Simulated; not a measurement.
# CuH2O2 (Spertiniite): orbital moments and g values

What g values does CuH2O2 (Spertiniite) have, along which axes, and how far do they hang on the level of theory?

Calculated with an electronic-structure code; DFT, PBE+U, plane-wave PAW, PAW set soft_2, collinear spin, scalar-relativistic.

## Step 1: Starting point

The structure is orthorhombic, space group Cmc2_1 (No. 36). The conventional cell has a = 2.947 Å, b = 10.593 Å, c = 5.256 Å, α = 90.00°, β = 90.00°, γ = 90.00°. Nearest to Cu lie 5 O at 1.95 to 2.36 Å. Nearest to O lie 1 H at 1.07 Å and 3 Cu at 1.95 to 2.36 Å. Nearest to O lie 2 H at 1.00 to 1.92 Å and 2 Cu at 1.97 Å. Nearest to H lie 1 O at 1.07 Å. Nearest to H lie 1 O at 1.00 Å. Farther neighbours and most contacts between anions are not listed.

The structure is an entry of the Crystallography Open Database.

The 2 Cu moments of the cell that is run start parallel. In a paramagnet exchange averages the ions' tensors into one line, which the cell's tensor stands for; it tells nothing where the spins pair up instead.

## Step 2: The main run

One collinear run gives the spin density, also at the nuclei; a second pass then couples the two spin channels by spin-orbit coupling for several directions of the moment, which gives orbital moments and direction energies. U = 5 eV on Cu is meant to offset the tendency of semilocal functionals to spread the spin.

input.yaml reads:

```yaml
crystal:
  lattice:
    - [1.47355, -5.2965, 0.0]
    - [1.47355, 5.2965, 0.0]
    - [0.0, 0.0, 5.2564]
  atoms:
    - { symbol: Cu, position: [0.182, 0.818, 0.75], spin: 1.0 }
    - { symbol: Cu, position: [0.818, 0.182, 0.25], spin: 1.0 }
    - { symbol: O, position: [0.7994, 0.2006, 0.6967] }
    - { symbol: O, position: [0.2006, 0.7994, 0.1967] }
    - { symbol: O, position: [0.5583, 0.4417, 0.7534] }
    - { symbol: O, position: [0.4417, 0.5583, 0.2534] }
    - { symbol: H, position: [0.9001, 0.0999, 0.6914] }
    - { symbol: H, position: [0.0999, 0.9001, 0.1914] }
    - { symbol: H, position: [0.5058, 0.4942, 0.9118] }
    - { symbol: H, position: [0.4942, 0.5058, 0.4118] }
magnetization:
  spin_polarized: true
kpoints:
  mp_grid: { grid: [6, 6, 4] }
scf:
  lower_state_search: "off"
  occupations: { method: fermi_dirac, width: 0.01 }
hamiltonian:
  xc: pbe
  hubbard: [{ species: Cu, l: d, u_eff: 5 }]
output:
  efg:
    contact_densities: true
    quadrupole_moments_barn: { Cu: -0.22, O: -0.02558, H: 0.00285783 }
  forces: true
  eigenstates:
    nscf_kmesh: { grid: [6, 6, 4] }
    top_band: c46
    magnetocrystalline_anisotropy:
      directions:
# [... lines on directions and stored grids left out ...]
```

Started as:

```bash
$ dft run input.yaml --threads 2 --pin off --max-ram 5120MiB --backend cpu --events-out ev --progress --plain --runs-dir out
```

Numbers of over 12 decimals in the logs are rounded to 6 here.

Output:

```text
[...]
Engine: dft, aarch64-unknown-linux-gnu
Pseudopotentials: kind: paw
Pseudopotential: Cu, paw, valence charge 19, recommended cutoff 420 eV (normal), Cu.paw
Pseudopotential: O, paw, valence charge 6, recommended cutoff 420 eV (normal), O.paw
Pseudopotential: H, paw, valence charge 1, recommended cutoff 420 eV (normal), H.paw
Functional definition: PBE
  parameter kappa = 0.804
  parameter beta = 0.066725
  exchange = pbe_x(kappa = kappa, mu = beta*pi^2/3)
  correlation = pbe_c(beta = beta)
Crystal: 10 atoms, lattice volume = 82.049 Å³
Basis set: ecut = 420 eV, 1605 PW (Γ), exchange–correlation on 80×80×72 points (8 copies of the dense FFT grid, shifted against one another)
Bands: 44, of which v1, the nominal top of the filled ones, is band 33 counted from 1 (32 counted from 0)
Symmetry: 4 space group operations
Space group: Cmc21 (ITA 36), of the structure as read, at distance tolerance 4.3e-5 Å
Magnetic group: BNS 36.172 (UNI 270), of the structure as read, at distance tolerance 4.3e-5 Å
k-points: 39 of 144 (time reversal used)
Non-local potential: Cu, projectors of the file, l = 0: 3, l = 1: 2, l = 2: 3, l = 3: 1
Non-local potential: O, projectors of the file, l = 0: 2, l = 1: 2, l = 2: 1
Non-local potential: H, projectors of the file, l = 0: 2, l = 1: 1
PAW form: soft (Blöchl's): semilocal exchange-correlation on the pseudo side does not see the compensation charge
PAW one-centre angular grid: Cu, 590 points (default); XC on 64 Gauss nodes
PAW one-centre angular grid: O, 110 points (default); XC on 64 Gauss nodes
PAW one-centre angular grid: H, 110 points (default); XC on 64 Gauss nodes
Initial density: superposition of atomic densities (chi_scale 0.1, normalization cell, long waves kept (reshape's long-wave potential 0.25 eV rms))
Starting moments: Σ|m| = 2 μB on 2 of 10 sites
Initial wavefunctions: pseudopotential atomic-orbital guess
Functional: x = pbe(κ = 0.804, μ = 0.219515), c = pbe(β = 0.066725)
SCF iter   1: F=—  HF=-15582.049734 eV  |F-HF|=—  |Δ(HF+E_count)|=         —  Δρ=1.49e-1 (↑3.30e-2 ↓1.49e-1)  dr2=2.04e1  dr2_m=3.64e0  M=0.503 μB ∫|m|=0.531 μB  β_m=0.30  ethr=3.10e-3  ⟨swp⟩=5.7  Hψ=12559  notcnv=0  defer=4
preconditioner: auto → Kerker (q_TF=auto, 2.631 Å⁻¹)  [metal: Δε(μ)=0.014 eV  Ē_g=16.104 eV  σ=0.010 eV  W_gap=0.34  n_scr=24 (ndim 8)  ℏωp=29.0 eV  f_vac=0.002  D(μ)=4.27/eV (n_scr^D=44)]
spin=Collinear: Kerker preconditioning applied to the charge; magnetization (m = ρ↑ − ρ↓) channel mixes plain (no charge-response kernel on spin).
SCF iter   2: F=—  HF=-15578.901208 eV  |F-HF|=—  |Δ(HF+E_count)|=    3.15e0  Δρ=6.31e-2 (↑3.55e-2 ↓6.31e-2)  dr2=4.55e0  dr2_m=1.27e0  M=0.622 μB ∫|m|=0.662 μB  β_m=0.30  ethr=3.10e-3  ⟨swp⟩=2.7  Hψ=7369  notcnv=0  defer=321
SCF iter   3: F=—  HF=-15578.392934 eV  |F-HF|=—  |Δ(HF+E_count)|=   5.08e-1  Δρ=3.08e-2 (↑2.64e-2 ↓3.08e-2)  dr2=2.13e0  dr2_m=3.47e-1  M=0.998 μB ∫|m|=1.037 μB  β_m=0.30  ethr=3.10e-3  ⟨swp⟩=2.0  Hψ=4590  notcnv=0  defer=328
SCF iter   4: F=—  HF=-15578.295411 eV  |F-HF|=—  |Δ(HF+E_count)|=   9.75e-2  Δρ=1.64e-2 (↑1.62e-2 ↓1.64e-2)  dr2=5.48e-1  dr2_m=7.91e-2  M=1.333 μB ∫|m|=1.378 μB  β_m=0.30  ethr=3.10e-3  ⟨swp⟩=2.3  Hψ=5174  notcnv=0  defer=328
SCF iter   5: F=—  HF=-15578.543118 eV  |F-HF|=—  |Δ(HF+E_count)|=   2.48e-1  Δρ=1.86e-2 (↑1.16e-2 ↓1.86e-2)  dr2=3.27e-1  dr2_m=7.68e-2  M=1.468 μB ∫|m|=1.524 μB  β_m=1.00  ethr=8.30e-4  ⟨swp⟩=2.1  Hψ=5580  notcnv=0  defer=379
SCF iter   6: F=—  HF=-15578.582825 eV  |F-HF|=—  |Δ(HF+E_count)|=   3.97e-2  Δρ=1.05e-2 (↑1.05e-2 ↓8.97e-3)  dr2=4.36e-2  dr2_m=6.08e-2  M=1.782 μB ∫|m|=1.863 μB  β_m=1.00  ethr=4.96e-4  ⟨swp⟩=2.3  Hψ=4678  notcnv=0  defer=379
SCF iter   7: F=—  HF=-15578.760211 eV  |F-HF|=—  |Δ(HF+E_count)|=   1.77e-1  Δρ=7.16e-3 (↑7.16e-3 ↓6.62e-3)  dr2=2.04e-2  dr2_m=3.10e-2  M=1.993 μB ∫|m|=2.089 μB  β_m=1.00  ethr=6.61e-5  ⟨swp⟩=2.2  Hψ=6282  notcnv=0  defer=379
SCF iter   8: F=—  HF=-15578.910667 eV  |F-HF|=—  |Δ(HF+E_count)|=   1.50e-1  Δρ=4.70e-3 (↑3.90e-3 ↓4.70e-3)  dr2=3.67e-2  dr2_m=4.24e-4  M=2.000 μB ∫|m|=2.108 μB  β_m=0.30  ethr=3.10e-5  ⟨swp⟩=3.0  Hψ=6596  notcnv=0  defer=379
SCF iter   9: F=—  HF=-15578.997796 eV  |F-HF|=—  |Δ(HF+E_count)|=   8.71e-2  Δρ=4.19e-3 (↑2.07e-3 ↓4.19e-3)  dr2=7.42e-3  dr2_m=6.11e-3  M=2.000 μB ∫|m|=2.116 μB  β_m=1.00  ethr=3.10e-5  ⟨swp⟩=2.6  Hψ=6273  notcnv=0  defer=396
SCF iter  10: F=—  HF=-15579.055614 eV  |F-HF|=—  |Δ(HF+E_count)|=   5.78e-2  Δρ=5.25e-3 (↑1.59e-3 ↓5.25e-3)  dr2=2.79e-2  dr2_m=2.61e-3  M=2.000 μB ∫|m|=2.119 μB  β_m=1.00  ethr=1.12e-5  ⟨swp⟩=2.2  Hψ=4863  notcnv=0  defer=396
[...]
spin-set hold released at iteration 12 (site moments contracting): the magnetisation degrees of freedom join the quasi-Newton model from the next iteration; the mixer history was flushed
SCF iter  13: F=—  HF=-15579.141469 eV  |F-HF|=—  |Δ(HF+E_count)|=   1.73e-2  Δρ=3.10e-3 (↑8.37e-4 ↓3.10e-3)  dr2=1.13e-2  dr2_m=1.06e-3  M=2.000 μB ∫|m|=2.121 μB  β_m=0.56  ethr=1.12e-5  ⟨swp⟩=2.1  Hψ=4823  notcnv=0  defer=398
SCF iter  14: F=—  HF=-15579.163742 eV  |F-HF|=—  |Δ(HF+E_count)|=   2.23e-2  Δρ=2.51e-3 (↑5.40e-4 ↓2.51e-3)  dr2=7.64e-3  dr2_m=1.02e-3  M=2.000 μB ∫|m|=2.122 μB  β_m=0.66  ethr=1.12e-5  ⟨swp⟩=2.8  Hψ=6227  notcnv=0  defer=398
SCF iter  15: F=—  HF=-15579.161765 eV  |F-HF|=—  |Δ(HF+E_count)|=   1.98e-3  Δρ=1.43e-3 (↑1.08e-3 ↓1.43e-3)  dr2=2.32e-3  dr2_m=4.34e-5  M=2.000 μB ∫|m|=2.120 μB  β_m=0.61  ethr=1.12e-5  ⟨swp⟩=2.3  Hψ=6296  notcnv=0  defer=400
SCF iter  16: F=—  HF=-15579.162015 eV  |F-HF|=—  |Δ(HF+E_count)|=   2.50e-4  Δρ=6.13e-4 (↑4.78e-4 ↓6.13e-4)  dr2=5.77e-4  dr2_m=7.24e-6  M=2.000 μB ∫|m|=2.120 μB  β_m=0.80  ethr=3.52e-6  ⟨swp⟩=2.0  Hψ=5173  notcnv=0  defer=403
SCF iter  17: F=—  HF=-15579.162165 eV  |F-HF|=—  |Δ(HF+E_count)|=   1.50e-4  Δρ=1.84e-4 (↑1.75e-4 ↓1.84e-4)  dr2=1.38e-4  dr2_m=1.11e-7  M=2.000 μB ∫|m|=2.120 μB  β_m=0.75  ethr=8.75e-7  ⟨swp⟩=2.0  Hψ=4748  notcnv=0  defer=403
SCF iter  18: F=—  HF=-15579.162147 eV  |F-HF|=—  |Δ(HF+E_count)|=   1.71e-5  Δρ=6.34e-5 (↑4.79e-5 ↓6.34e-5)  dr2=2.02e-5  dr2_m=4.61e-7  M=2.000 μB ∫|m|=2.120 μB  β_m=0.85  ethr=2.09e-7  ⟨swp⟩=2.0  Hψ=4708  notcnv=0  defer=403
SCF iter  19: F=—  HF=-15579.162158 eV  |F-HF|=—  |Δ(HF+E_count)|=   1.07e-5  Δρ=4.35e-5 (↑3.19e-5 ↓4.35e-5)  dr2=8.15e-6  dr2_m=6.57e-8  M=2.000 μB ∫|m|=2.120 μB  β_m=0.93  ethr=3.07e-8  ⟨swp⟩=2.1  Hψ=4609  notcnv=0  defer=403
SCF iter  20: F=—  HF=-15579.162158 eV  |F-HF|=—  |Δ(HF+E_count)|=   4.31e-7  Δρ=2.45e-5 (↑1.09e-5 ↓2.45e-5)  dr2=7.62e-7  dr2_m=8.85e-8  M=2.000 μB ∫|m|=2.120 μB  β_m=0.90  ethr=1.24e-8  ⟨swp⟩=2.1  Hψ=4664  notcnv=0  defer=403
SCF iter  21: F=—  HF=-15579.162158 eV  |F-HF|=—  |Δ(HF+E_count)|=   2.22e-8  Δρ=8.62e-6 (↑6.87e-6 ↓8.62e-6)  dr2=2.08e-7  dr2_m=3.07e-9  M=2.000 μB ∫|m|=2.120 μB  β_m=0.90  ethr=1.15e-9  ⟨swp⟩=2.0  Hψ=4978  notcnv=0  defer=403
SCF iter  22: F=-15579.162158 eV  HF=-15579.162158 eV  |F-HF|=6.76e-9  |Δ(HF+E_count)|=   5.01e-9  Δρ=3.30e-6 (↑2.37e-6 ↓3.30e-6)  dr2=4.01e-8  dr2_m=1.07e-9  M=2.000 μB ∫|m|=2.120 μB  ethr=1.52e-10  ⟨swp⟩=14.2  Hψ=23438  notcnv=0
SCF 1 converged in 22 iterations: F = -15579.162158 eV  dr2 = 4.01e-8
  greatest PAW one-centre occupation: 1.000 electrons in one spin orbital (limit 2), on the Cu atom at site 1 (counted from 0), in its partial waves of l = 0
NSCF: frozen V_eff on 39 k-points
Magnetocrystalline anisotropy: 0 of 39 k-points coupled
Magnetocrystalline anisotropy: 39 of 39 k-points coupled
WARN: output.eigenstates.magnetocrystalline_anisotropy: its error can be most of it. The directions' energies differ by 1.63e-3 eV, and taking the induced magnetisation to first order in the spin–orbit coupling leaves an estimated error of 4.56e-2 eV. Compare self-consistent runs with magnetization.spin_orbit
SCF converged after 22 iterations
Magnetization: 2.0000 μB (34.0000 up, 32.0000 down)
Absolute magnetization: 2.0886 μB (∫|ρ↑−ρ↓|, with the PAW one-centre terms)
Spin contamination: 0.0018 ħ² per cell (⟨S²⟩ above its minimum at these occupations)
Per-site moments (μB) at R_I (Å): [(0.694828, 0.803733), (0.694828, 0.803733), (0.067788, 0.440170), (0.067788, 0.440170), (0.063144, 0.413021), (0.063144, 0.413021), (0.00488917, 0.440170), (0.00488917, 0.440170), (-8.108041421886735e-5, 0.413021), (-8.108041421885121e-5, 0.413021)]
Free energy (F): -15579.162158 eV
Harris-Foulkes:  -15579.162158 eV  (|F-HF|=6.76e-9)
Internal energy: -15579.162158 eV  (E = F + TS)
E sigma→0 (E₀):  -15579.162158 eV
Fermi energy:    6.535534 eV
[...]
--- Forces (eV/Å), atoms counted from 1 ---
  atom   1  Cu     0.00000000    -0.52388141     0.08317579
  atom   2  Cu     0.00000000     0.52388141     0.08317579
  atom   3  O     -0.00000000    -3.09411262    -0.25433574
  atom   4  O     -0.00000000     3.09411262    -0.25433574
  atom   5  O      0.00000000     0.85900120     0.13354790
  atom   6  O      0.00000000    -0.85900120     0.13354790
  atom   7  H      0.00000000     3.15517232     0.38540478
  atom   8  H      0.00000000    -3.15517232     0.38540478
  atom   9  H     -0.00000000    -0.56313982    -0.34781186
  atom  10  H     -0.00000000     0.56313982    -0.34781186
  max |Σ_I F_I| component: 3.83e-5 eV/Å
--- PAW observables at the nuclei: V_zz in 10²¹ V/m², potentials from the cell's mean, atoms counted from 1 ---
  atom   1  Cu V_zz =   -16.163414   η = 0.0799   by run symmetry: allowed   C_q = +85.9825 MHz
            electrostatic potential = -3751.817792 V   contact ρ = 147548.776894 e/Å³   contact ρ_s (e/Å³): all electrons -1.628666, valence +0.663726
  atom   2  Cu V_zz =   -16.163414   η = 0.0799   by run symmetry: allowed   C_q = +85.9825 MHz
            electrostatic potential = -3751.817792 V   contact ρ = 147548.776894 e/Å³   contact ρ_s (e/Å³): all electrons -1.628666, valence +0.663726
  atom   3  O  V_zz =   +13.379728   η = 0.5347   by run symmetry: allowed   C_q = -8.2757 MHz
            electrostatic potential = -620.355296 V   contact ρ = 2156.094567 e/Å³   contact ρ_s (e/Å³): all electrons +1.318791, valence +1.486290
  atom   4  O  V_zz =   +13.379728   η = 0.5347   by run symmetry: allowed   C_q = -8.2757 MHz
            electrostatic potential = -620.355296 V   contact ρ = 2156.094567 e/Å³   contact ρ_s (e/Å³): all electrons +1.318791, valence +1.486290
  atom   5  O  V_zz =    +9.499385   η = 0.5063   by run symmetry: allowed   C_q = -5.8756 MHz
            electrostatic potential = -620.243978 V   contact ρ = 2156.031786 e/Å³   contact ρ_s (e/Å³): all electrons +0.837128, valence +1.036623
  atom   6  O  V_zz =    +9.499385   η = 0.5063   by run symmetry: allowed   C_q = -5.8756 MHz
            electrostatic potential = -620.243978 V   contact ρ = 2156.031786 e/Å³   contact ρ_s (e/Å³): all electrons +0.837128, valence +1.036623
[...]
--- Band table (eV; the first three rows and the last of 78) ---
[...]
Occupation matrices written to <dir>
```

It took 1.9 min on 2 threads of Arm Neoverse V2, shared host; peak memory 0.74 GiB.

The cell carries 2.00 μB, S = 1/2 on each ion. Cu (atom 1) has 5 O at 1.95 to 2.36 Å round it and 0.69 μB in its sphere.

From the anisotropy table, summed over the spheres:

```
direction  energy (meV)  orbital moment (μB)  on atom 2 (μB)
  [1 0 0]        0.0000               0.0817          0.0431
  [0 1 0]        0.4128               0.0801          0.0429
  [0 0 1]        1.6255               0.2278          0.1197
  [1 1 0]        0.1725               0.0809          0.0430
  [1 0 1]        0.7896               0.1550          0.0815
  [0 1 1]        1.0182               0.1539          0.0950
  [1 1 1]        0.6537               0.1299          0.0778
```

With g(n) = 2.0023 + L(n)/S, L and S summed over the cell's ions (S = 1), fitted to a symmetric tensor and averaged over the point group, the principal values are:

```csv
g,axis x,axis y,axis z
2.0824,0.00,1.00,0.00
2.0840,1.00,0.00,0.00
2.2301,0.00,0.00,1.00
```

One ion alone (atom 2, its own sphere) gives 2.083, 2.089, 2.246. The cell's tensor averages over ions whose axes differ and adds the ligands' share.

For S = 1/2 there is no zero-field splitting, so the direction energies aren't used.

The run warns that its direction energies are in doubt. They aren't used for S = 1/2.

Contact couplings, A_iso = (4μ₀/3h) μB g_N μN ρ_s(0)/2S, with the ion's S:

```csv
atom,nucleus,atoms with this value,A_iso (MHz)
1,⁶³Cu,2,-286.0
3,¹⁷O,2,-118.3
5,¹⁷O,2,-75.1
7,¹H,2,22.5
9,¹H,2,-5.6
```

The ion's own value rests on core polarisation and comes out too small in this program at this level.

## Step 3: Cost against result

No level is known beforehand to be right for these quantities, so U, numerical settings and the datasets are varied. Also left out: PBE, where the gap closes (under 0.06 eV), so that a single-ion reading fails.

Times are on 2 threads of Arm Neoverse V2, shared host.

```
                            run   mesh     time  moment (μB)      g₁      g₂      g₃  A_iso ⁶³Cu (MHz)  A_iso ¹⁷O (MHz)
                  PBE+U Cu 5 eV  6×6×4  1.9 min         1.00  2.0824  2.0840  2.2301            -286.0           -118.3
                PBE+U Cu 7.5 eV  6×6×4  1.9 min         1.00       -       -       -            -277.1           -110.6
PBE+U Cu 5 eV, smearing 0.05 eV  6×6×4  1.9 min         1.00  2.0824  2.0840  2.2302            -286.0           -118.3
    PBE+U Cu 5 eV, JTH datasets  6×6×4    5 min         1.00  2.0831  2.0849  2.2311            -281.6           -118.7
```

## Step 4: Results

| Quantity | Value |
| --- | --- |
| spin | S = 1/2 on Cu (as for Cu²⁺ d⁹), 5 O at 1.95 to 2.36 Å |
| g | 2.0824, 2.0840, 2.2301 |
| A_iso on Cu, atom 1 | -286.0 MHz (⁶³Cu) |
| A_iso on O, atom 3 | -118.3 MHz (¹⁷O) |
| A_iso on O, atom 5 | -75.1 MHz (¹⁷O) |
| A_iso on H, atom 7 | 22.5 MHz (¹H) |

In words: As a paramagnet of local spins, CuH2O2 (Spertiniite) has S = 1/2 on each ion and g = 2.0824, 2.0840, 2.2301 (PBE+U Cu 5 eV); the run puts the contact coupling on Cu at -286 MHz. The shift is positive: in a shell more than half full the orbital moment adds to the spin. One large and two small shifts mark a hole in the d(x²−y²) orbital of a flat or pyramidal site. The run with smearing 0.05 eV moves g by less than 0.0001. Other datasets (JTH, at their own cutoff of 1380 eV) move it by 0.0010. Forces of up to 3.2 eV/Å remain on the given positions, so the site's shape, and with it g and the couplings, may be off. Orbital moments are counted in the atomic spheres alone, and such calculations usually give late ions like this one too small a g shift. The contact coupling of a d ion comes from core polarisation, which the runs underestimate, at times by more than half, by the functional and perhaps by the program's treatment of the core; the orbital part of the hyperfine coupling isn't included. The parallel pattern is a device, not a claim about the crystal's order. In it the couplings also hold the fields sent by neighbouring ions, which cancel in part in other patterns, so they aren't those of a dilute ion.

[Logs are printed without paths, hosts, clocks, repeated set-up lines and the standing remarks that a program may print on its own settings, such as how far it seeks lower states.]

[Hosts, paths, dates, database ids (printed as entryN), source tags and the programs' standing remarks are cut or masked in the printed files.]

[A later check with an all-electron program, on Mn²⁺ in one crystal, gave about the same coupling, so for Mn the shortfall against experiment is probably not the program's treatment of the core; other ions were not checked so.]
